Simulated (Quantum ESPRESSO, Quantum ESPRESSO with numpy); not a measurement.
# MgO (Periclase): electron mobility, acoustic against temperature, fitted and tested on a withheld row

The database entry behind the starting cell differs from later determinations by our own check (about 0.1 % long), so it need not match the best structure at ambient conditions.

System: MgO (Periclase), 1 Mg and 1 O in the cell, space group Fm-3m. Cell as run: a = 2.982, b = 2.982, c = 2.982 Å, angles 60.0, 60.0, 60.0°, 2 atoms. From the study “What limits the mobility in MgO (Periclase)”.

Method: DFT PBEsol, scalar-relativistic, plane waves, PseudoDojo norm-conserving pseudopotentials (Quantum ESPRESSO 7.5). Settings shared by all rows: cutoff 84 Ry, fixed occupations. The relaxation-time mobilities include in-scattering, computed again from the inputs after a first pass without it. The continuum model cannot tell whether a carrier traps itself on a few atoms, as holes do in many halides and oxides. Two models stand side by side: the polaron model dresses the carrier and counts polar modes alone, while the relaxation-time model keeps the bare mass and adds acoustic and impurity scattering, so their mobilities need not agree. Hellwarth's formula also reads low where kT is well under the phonon energy, by about 3kT/2ħω. These are closed-form models on parabolic, isotropic bands, good for trends.

Models at n = N_ionised = 1e16 cm^-3; no intervalley or optical deformation scattering.

Computed values, one withheld:

```tsv
temperature (K)	electron mobility, acoustic (cm²/Vs)
100	39200
150	21300
200	13900
300	7550
400	4900
500	?
700	2120
```

**Question.** What electron mobility, acoustic should the row at temperature = 500 K hold? Fit a suitable law to the other rows.

**Law.** Phonon-limited mobilities often follow a power of the temperature over a limited range, a straight line of ln μ against ln T. Only rows from 200 K up are used. In symbols, ln μ = c0 + c1 ln T, with electron mobility, acoustic in cm²/Vs.

**Fit.** Least squares on 4 rows: the means are 5.88617 for ln T and 8.65627 for ln μ; the sums about the means are Sxx = 0.832076 and Sxy = -1.24883. So c1 = Sxy/Sxx = -1.5009 and c0 = 8.65627 − c1 × 5.88617 = 17.491.

```tsv
temperature (K)	ln T	ln μ	computed	fit	computed − fit
200	5.2983	9.5396	13900	13888.0	12.0
300	5.7038	8.9293	7550	7556.5	-6.5
400	5.9915	8.4970	4900	4906.7	-6.7
700	6.5511	7.6592	2120	2118.5	1.5
```

The exponent is c1 = -1.5, so μ goes as T^-1.5 over this range. This recovers the T^(−3/2) law that the deformation-potential formula has built in.

**Prediction.** At temperature = 500 K, ln T = 6.2146, the fit gives ln μ = 8.1635, so the law predicts 3510.5 cm²/Vs. The computed value is 3510 cm²/Vs, within one unit of its last digit of the prediction. The row lies between fitted rows, so this is an interpolation.

Measured cost of this study's runs, whether or not they are used above (PBEsol, MgO, 2 atoms, cutoff 84 Ry), on shared hosts:

| program | run | k-mesh | dense mesh | hardware | runs | wall time |
| --- | --- | --- | --- | --- | --- | --- |
| Quantum ESPRESSO's pw.x | SCF | 8×8×8 | – | 8 MPI ranks of Arm Neoverse V2 | 7 | 1.7 to 2.9 s each |
| Quantum ESPRESSO's pw.x | SCF | 10×10×10 | – | 8 MPI ranks of Arm Neoverse V2 | 1 | 2.6 s |
| Quantum ESPRESSO's pw.x | states at fixed density | 24×24×24 | 24×24×24 | 8 MPI ranks of Arm Neoverse V2 | 1 | 9.6 s |
| Quantum ESPRESSO's pw.x | bands at fixed density | – | – | 8 MPI ranks of Arm Neoverse V2 | 7 | 0.89 to 3.2 s each |
| Quantum ESPRESSO's ph.x | phonons by linear response | 10×10×10 | – | 8 MPI ranks of Arm Neoverse V2 | 1 | 30 s |
| Quantum ESPRESSO's dynmat.x | zone-centre modes, IR and Raman | 10×10×10 | – | 1 thread of Arm Neoverse V2 | 2 | 0.47 s each |

Each time is that of one step. Some steps read the files of earlier runs, which need not all be listed here.

[Launcher and loader lines and one remark on files are left out of these logs.]

[Logs are printed without paths, hosts, clocks, repeated set-up lines and the standing remarks that a program may print on its own settings, such as how far it seeks lower states.]

[Hosts, paths, dates, database ids (printed as entryN), source tags and the programs' standing remarks are cut or masked in the printed files.]
